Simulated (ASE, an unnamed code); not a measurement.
# Random rock-salt alloy of YSe and YTe (64 atoms): a short ab initio trajectory, part 2 of 2

Aim: follow random rock-salt alloy of YSe and YTe (64 atoms) for a short time with forces from DFT, then look at structure and electrons in the last frame.

unnamed code; Kohn-Sham DFT, PBE, PAW (set soft_2), plane waves.

The cell: 32 Y, 27 Te and 5 Se. The host structure and its lattice constant were typed by rule, without a check against the phase diagram. Only the Γ point is sampled, in a cell whose shortest periodic width is 12 Å. The levels lack spin–orbit coupling.

So far. Step 2 (Dynamics started at 300 K): Over the second half of 104 fs the temperature averages 407 K, falling from about 439 to 403 K (means over the first and last quarter of that half). The conserved energy stays within 0.024 meV/atom, peak to peak. From first frame to last Y has the largest mean square displacement, 0.090 Å² at the end; the farthest move is 0.63 Å. The mean temperature of 407 K lies well off the 300 K of the input, so the thermostat hasn't yet brought the run to equilibrium.

### 4. Single point at the last frame

The last frame is solved again with fuller output, to read the electronic structure of a thermally displaced geometry.

File input.yaml:

```yaml
crystal:
  lattice:
    - [12.0422, 0.0, 0.0]
    - [0.0, 12.0422, 0.0]
    - [0.0, 0.0, 12.0422]
  atoms:
    - { symbol: "Y", position: [0.00508, 0.98561, 0.99792] }
    - { symbol: Te, position: [0.24897, 0.99389, 0.00964] }
    - { symbol: "Y", position: [0.99461, 0.24049, 0.24168] }
    - { symbol: Se, position: [0.23206, 0.25219, 0.251] }
    [... 54 atom lines left out ...]
    - { symbol: "Y", position: [0.50778, 0.75051, 0.7401] }
    - { symbol: Te, position: [0.74949, 0.7587, 0.74939] }
    - { symbol: "Y", position: [0.74346, 0.50953, 0.77201] }
    - { symbol: Te, position: [0.49346, 0.5047, 0.75534] }
    - { symbol: "Y", position: [0.75283, 0.73855, 0.49894] }
    - { symbol: Te, position: [0.50606, 0.74654, 0.49086] }
kpoints:
  mp_grid: { grid: [1, 1, 1] }
hamiltonian:
  xc: pbe
scf:
  occupations: { method: fermi_dirac, width: 0.025 }
output:
  forces: true
  stress: true
  populations: intrinsic
  dos:
    method: { smearing: { sigma: 0.15 } }
    de: 0.1
    projected: { site_lists: { Se: [Se], Te: [Te], "Y": ["Y"] } }
  eigenvalues: true
  write_density: true
  write_potential: true
  volumetric_format: npy
  elf: true
```

Run with:

```console
dft run input.yaml --threads 4 --pin off --max-ram 8192MiB --backend cpu --events-out ev --progress --plain --runs-dir out
```

Numbers of over 12 decimals in the logs are rounded to 6 here.

Output:

```text
[...]
Crystal: 64 atoms, lattice volume = 1746.295 Å³
Basis set: ecut = 420 eV, 34049 PW (Γ), exchange–correlation on 162×162×162 points (8 copies of the dense FFT grid, shifted against one another)
Bands: 519, of which v1, the nominal top of the filled ones, is band 432 counted from 1 (431 counted from 0)
Symmetry: 1 space group operations
[...]
k-points: 1
[...]
SCF iter   1: F=—  HF=-339045.337332 eV  |F-HF|=—  |Δ(HF+E_count)|=         —  Δρ=5.03e-3  dr2=2.63e0  ethr=1.77e-3  ⟨swp⟩=6.0  Hψ=2201  notcnv=0
[...]
SCF iter  11: F=-339045.140893 eV  HF=-339045.140893 eV  |F-HF|=1.79e-8  |Δ(HF+E_count)|=   5.06e-9  Δρ=4.18e-7  dr2=1.61e-8  ethr=1.16e-11  ⟨swp⟩=9.0  Hψ=2890  notcnv=0
SCF 1 converged in 11 iterations: F = -339045.140893 eV  dr2 = 1.61e-8
[...]
SCF converged after 11 iterations
Free energy (F): -339045.140893 eV
[...]
Internal energy: -339045.053950 eV  (E = F + TS)
E sigma→0 (E₀):  -339045.097421 eV
Entropy (-TS):   -0.086943 eV (-1.358 meV/atom)
Fermi energy:    12.932803 eV
[...]
--- Forces (eV/Å), atoms counted from 1 ---
  atom   1  Y      0.38469763     0.10006205     0.67053165
  atom   2  Te     0.53489015     0.43043303    -0.97303110
  atom   3  Y     -0.15429354     0.26101146     0.31707036
  atom   4  Se     0.00185589     0.30804865     1.11761673
  atom   5  Y      0.88641837     0.02415040    -0.58445615
  atom   6  Te     0.50564706     0.82295663    -0.46192318
  atom   7  Y     -0.33757024     0.20720082    -1.00724957
  atom   8  Te     0.34784216    -0.06874447    -0.25426154
  atom   9  Y      0.22775822    -0.00094481     0.43965927
  atom  10  Te     0.01721703    -0.50572683     0.63131147
  atom  11  Y     -0.46706826    -0.69685847    -0.23229327
  atom  12  Te     0.19994202    -0.27657838     0.34319735
  atom  13  Y      0.40880267    -0.28173751     0.27531470
  atom  14  Te    -0.33885986     0.37005696    -0.02651330
[...]
atom  63  Y      0.52381400     0.10003506    -0.07199320
  atom  64  Te    -0.82934308    -0.16061234    -0.28027212
  max |Σ_I F_I| component: 1.68e-5 eV/Å
--- Stress (GPa, compression-positive) ---
        4.170601       0.027006      -0.031761
        0.027006       3.226971      -0.100623
       -0.031761      -0.100623       5.596306
  P = ⅓ Tr σ = 4.3313 GPa (43.313 kbar)
--- Band table (eV) ---
[...]
--- intrinsic populations: 64 sites ---
  site symbol       q [e]
     0      Y     10.8656
     1     Te     16.1306
     2      Y     10.8144
[...]
63     Te     16.1653
  spilling = -0.000000 (of n_electrons = 864.000000)
```

Elapsed: 47 s, on 4 threads of Arm Neoverse V2, shared host; peak memory 2.7 GiB; 3.1 min of CPU time.

Numbers from this run:

```yaml
free_energy: -339045.1409 eV
free_energy_per_atom: -5297.5803 eV/atom
scf_cycles: 11
pressure: 4.331 GPa
r_m_s_force_component: 0.4795 eV/Å
longest_force: 1.77 eV/Å
fermi_energy: 12.93 eV
levels_partly_filled_by_over_2_per_cent: 3
```

Length of the force by element:

```
element  coordination  atoms  mean length of the force (eV/Å)  spread  least  most
     Se           all      5                            0.792   0.353  0.284  1.16
     Te           all     27                            0.824   0.353  0.230  1.77
      Y           all     32                            0.696   0.316  0.199  1.50
```

Intrinsic-atomic-orbital charges by element:

```
element  coordination  atoms  mean charge (e)  spread   least     most
     Se           all      5           -0.229  0.0306  -0.273   -0.183
     Te           all     27           -0.126  0.0476  -0.237  -0.0181
      Y           all     32            0.142  0.0388  0.0622    0.207
```

Density of states as counts of states in windows of 0.5 eV (from the Fermi level), total and the larger projections:

```
from (eV)  to (eV)  total   Y d  Te p  Se p
      -10     -7.5    0.0   0.0   0.0   0.0
     -7.5       -7    0.4   0.1   0.2   0.0
       -7     -6.5    7.6   1.7   3.5   0.9
     -6.5       -6   19.1   3.8   8.5   3.4
       -6     -5.5   16.4   2.4   8.9   3.1
     -5.5       -5   36.8   7.1  19.8   7.3
       -5     -4.5   46.6  13.5  27.4   4.5
     -4.5       -4   23.6   7.3  14.9   0.9
       -4     -3.5   20.7   2.1  16.9   1.2
     -3.5       -3   14.7   1.9  12.0   0.4
       -3     -2.5    5.7   0.4   4.9   0.3
     -2.5       -2    6.4   5.5   0.6   0.0
       -2     -1.5    9.3   8.7   0.1   0.0
     -1.5       -1    2.7   2.6   0.0   0.0
       -1     -0.5    4.9   4.6   0.0   0.0
     -0.5        0    9.3   7.8   0.7   0.2
        0      0.5   34.5  28.8   2.3   0.4
      0.5        1   49.3  37.1   3.1   0.6
```

Between -26 and -10 eV lie 256 more states.

The stored curve holds about 480 of the 864 electrons; the rest, give or take the few that broadening carries across the Fermi level, lie in deeper levels below its range.

The levels nearest the highest filled one (over half full), pooled over k-points and spins:

```
level less the highest filled one (eV)  occupation
                                -0.601           2
                                -0.558           2
                                -0.207           2
                                -0.160        2.00
                               -0.0859        1.97
                                     0        1.29
                                0.0405       0.532
                                0.0747       0.168
                                 0.123       0.026
                                  0.14       0.013
                                 0.173       0.004
                                 0.253           0
```

Valence density in the ac plane at fractional y = 0.249, with atoms of Y and Se and Te within 0.2 Å of it. It is the smooth field of the valence electrons, not physical close to the nuclei.

Ten steps, logarithmic in the rise over the least value, from '0' (0 e/Å³) to '9' (25 e/Å³), each cell a mean:
```
7631001344210126775210135554201257
4311000000000012442100013432000123
1100000000000001111000001110000011
1100000111100000010000011211000001
4320012354210002343100124553100124
5531113687521014555311237875210245
5531013677421024555311136774210245
3310011233210002443200112332100023
1000000111100000111000001110000001
1110000011000000111100000111000011
4321001233210012344210013443100124
8742102555531013687521125555311257
8742113555531013687521124555311247
4321001344310012344210012332100123
1100000011000001111100001110000011
1000001111100001110000012221100001
4310013553210023432000135653100124
5531125997310145554101247875211245
5531124885210145554100135763111245
4310012332100023432000012221100124
1100001111100001110000000100000001
1110001344210011111000000100000011
5421013555421123553110013442100134
8631013555421136886210135554201257
```
Columns run along a (12.0 Å), rows up along c (12.0 Å). Atoms in or near the plane, at fractional coordinates: Y at (0.99, 0.24), Se at (0.23, 0.25), Y at (0.25, 0.03), Te at (0.00, 0.00), Y at (0.00, 0.75), Te at (0.25, 0.75), Y at (0.26, 0.49), Te at (0.00, 0.49), Y at (0.47, 0.24), Te at (0.74, 0.26), Y at (0.75, 0.99), Te at (0.49, 0.00), Y at (0.50, 0.74), Te at (0.75, 0.75) and more.

ELF in the ac plane at fractional y = 0.249, with atoms of Y and Se and Te within 0.2 Å of it. It is the smooth field of the valence electrons, not physical close to the nuclei.

Values, 13 rows by 16 columns, each cell a mean:
```
0.31 0.61 0.24 0.38 0.47 0.22 0.60 0.32 0.33 0.59 0.21 0.70 0.72 0.30 0.55 0.37
0.44 0.34 0.24 0.41 0.42 0.27 0.31 0.45 0.43 0.30 0.26 0.37 0.37 0.29 0.31 0.42
0.67 0.25 0.54 0.42 0.36 0.60 0.20 0.54 0.63 0.25 0.55 0.38 0.34 0.58 0.22 0.60
0.76 0.36 0.54 0.28 0.19 0.58 0.26 0.76 0.73 0.41 0.53 0.27 0.22 0.57 0.26 0.77
0.34 0.19 0.38 0.53 0.52 0.48 0.19 0.31 0.37 0.18 0.38 0.49 0.46 0.43 0.22 0.30
0.50 0.59 0.20 0.36 0.47 0.19 0.42 0.56 0.48 0.56 0.22 0.42 0.56 0.26 0.47 0.54
0.09 0.57 0.29 0.76 0.71 0.48 0.45 0.32 0.05 0.48 0.33 0.76 0.70 0.50 0.50 0.23
0.53 0.58 0.18 0.39 0.51 0.21 0.42 0.56 0.49 0.55 0.24 0.36 0.45 0.20 0.47 0.56
0.36 0.18 0.46 0.64 0.59 0.36 0.17 0.36 0.32 0.19 0.48 0.54 0.52 0.54 0.20 0.32
0.76 0.33 0.68 0.45 0.59 0.48 0.45 0.71 0.74 0.21 0.62 0.18 0.15 0.56 0.30 0.76
0.62 0.21 0.55 0.68 0.66 0.39 0.30 0.64 0.53 0.14 0.57 0.54 0.52 0.56 0.20 0.60
0.46 0.42 0.18 0.45 0.48 0.23 0.35 0.42 0.45 0.37 0.18 0.26 0.28 0.21 0.38 0.45
0.23 0.59 0.27 0.77 0.72 0.42 0.52 0.27 0.27 0.58 0.23 0.74 0.75 0.32 0.57 0.31
```
Columns run along a (12.0 Å), rows up along c (12.0 Å). Atoms in or near the plane, at fractional coordinates: Y at (0.99, 0.24), Se at (0.23, 0.25), Y at (0.25, 0.03), Te at (0.00, 0.00), Y at (0.00, 0.75), Te at (0.25, 0.75), Y at (0.26, 0.49), Te at (0.00, 0.49), Y at (0.47, 0.24), Te at (0.74, 0.26), Y at (0.75, 0.99), Te at (0.49, 0.00), Y at (0.50, 0.74), Te at (0.75, 0.75) and more.

Mean intrinsic-atomic-orbital charges: Se -0.23, Te -0.13, Y +0.14 e. Charges this small depend on the projection, at times even in sign. Within 0.4 eV of the Fermi level the largest share is Y d (88 % of the projected weight).

The surroundings of Te34, which bears the longest force, nearest first, numbered as they follow in the input and with coordinates relative to it.

```
atom      x      y      z  distance (Å)  bonds  intrinsic-atomic-orbital charge (e)     Fx     Fy  Fz (eV/Å)
Te34   0.00   0.00   0.00          0.00      6                                -0.12  -1.69   0.16       0.49
  Y1   2.82  -0.20   0.16          2.83      6                                 0.13   0.38   0.10       0.67
 Y45  -0.39   0.10  -2.95          2.97      6                                 0.06   0.73   0.09      -0.46
 Y37  -0.01  -0.39   3.04          3.07      6                                 0.10  -0.38  -0.19      -0.20
 Y55   0.19  -3.05   0.52          3.10      6                                 0.15  -1.01   0.20      -0.49
 Y39  -0.27   3.09   0.11          3.10      6                                 0.21  -0.08   0.11       0.84
 Y33  -3.20   0.06   0.37          3.22      6                                 0.17  -0.03  -0.19      -0.39
Te14   2.75   0.04  -2.83          3.95      6                                -0.11  -0.34   0.37      -0.03
Te60  -0.26  -2.93  -2.83          4.08      6                                -0.09  -0.21   0.16       0.85
Se24   2.83  -3.01   0.13          4.14      6                                -0.21   0.26   0.34      -0.19
 Te8   2.75   3.10   0.15          4.14      6                                -0.19   0.35  -0.07      -0.25
Te44  -0.29   3.10  -2.82          4.20      6                                -0.05   0.34   0.12      -0.17
Te46  -3.28   0.06  -2.70          4.25      6                                -0.08  -0.57  -0.22       0.13
```

The column of bonds counts only the pairs Y-Te within 3.84 Å, Y-Se within 3.63 Å; other neighbours, such as metal atoms beside each other in a compound, aren't counted, and periodic images can show an atom twice.

### 5. Summary of results

```yaml
mean_temperature_second_half: 406.7 K
temperature_swing_second_half: 19.63 K
slope_of_the_conserved_energy_against_time_by_least_squares: -0.0678 meV/atom/ps
free_energy_per_atom: -5297.5803 eV/atom
density: 6.357 g/cm³
pressure: 4.331 GPa
r_m_s_force_component: 0.4795 eV/Å
wall_time_of_the_2_dft_runs: 15 min
```

In words: Over the second half of 104 fs the temperature averages 407 K, falling from about 439 to 403 K (means over the first and last quarter of that half). The conserved energy stays within 0.024 meV/atom, peak to peak. The mean temperature of 407 K lies well off the 300 K of the input, so the thermostat hasn't yet brought the run to equilibrium. The run spans 0.10 ps, too short for its means to be equilibrium values. With the cutoffs above, all Se atoms have 6, all Te atoms have 6 and all Y atoms have 6 bonded neighbours. Counting bands leaves a spacing of only 0.040 eV (at Γ alone), which the smearing bridges: 3 levels are partly filled by over 2 %, so a gap, if any, is small at this level.

Caveats: The pressure of 4.3 GPa is that of one thermal frame at a volume set beforehand, without the kinetic term.

[Logs are printed without paths, hosts, clocks, repeated set-up lines and the standing remarks that a program may print on its own settings, such as how far it seeks lower states.]

[Hosts, paths, dates, database ids (printed as entryN), source tags and the programs' standing remarks are cut or masked in the printed files.]
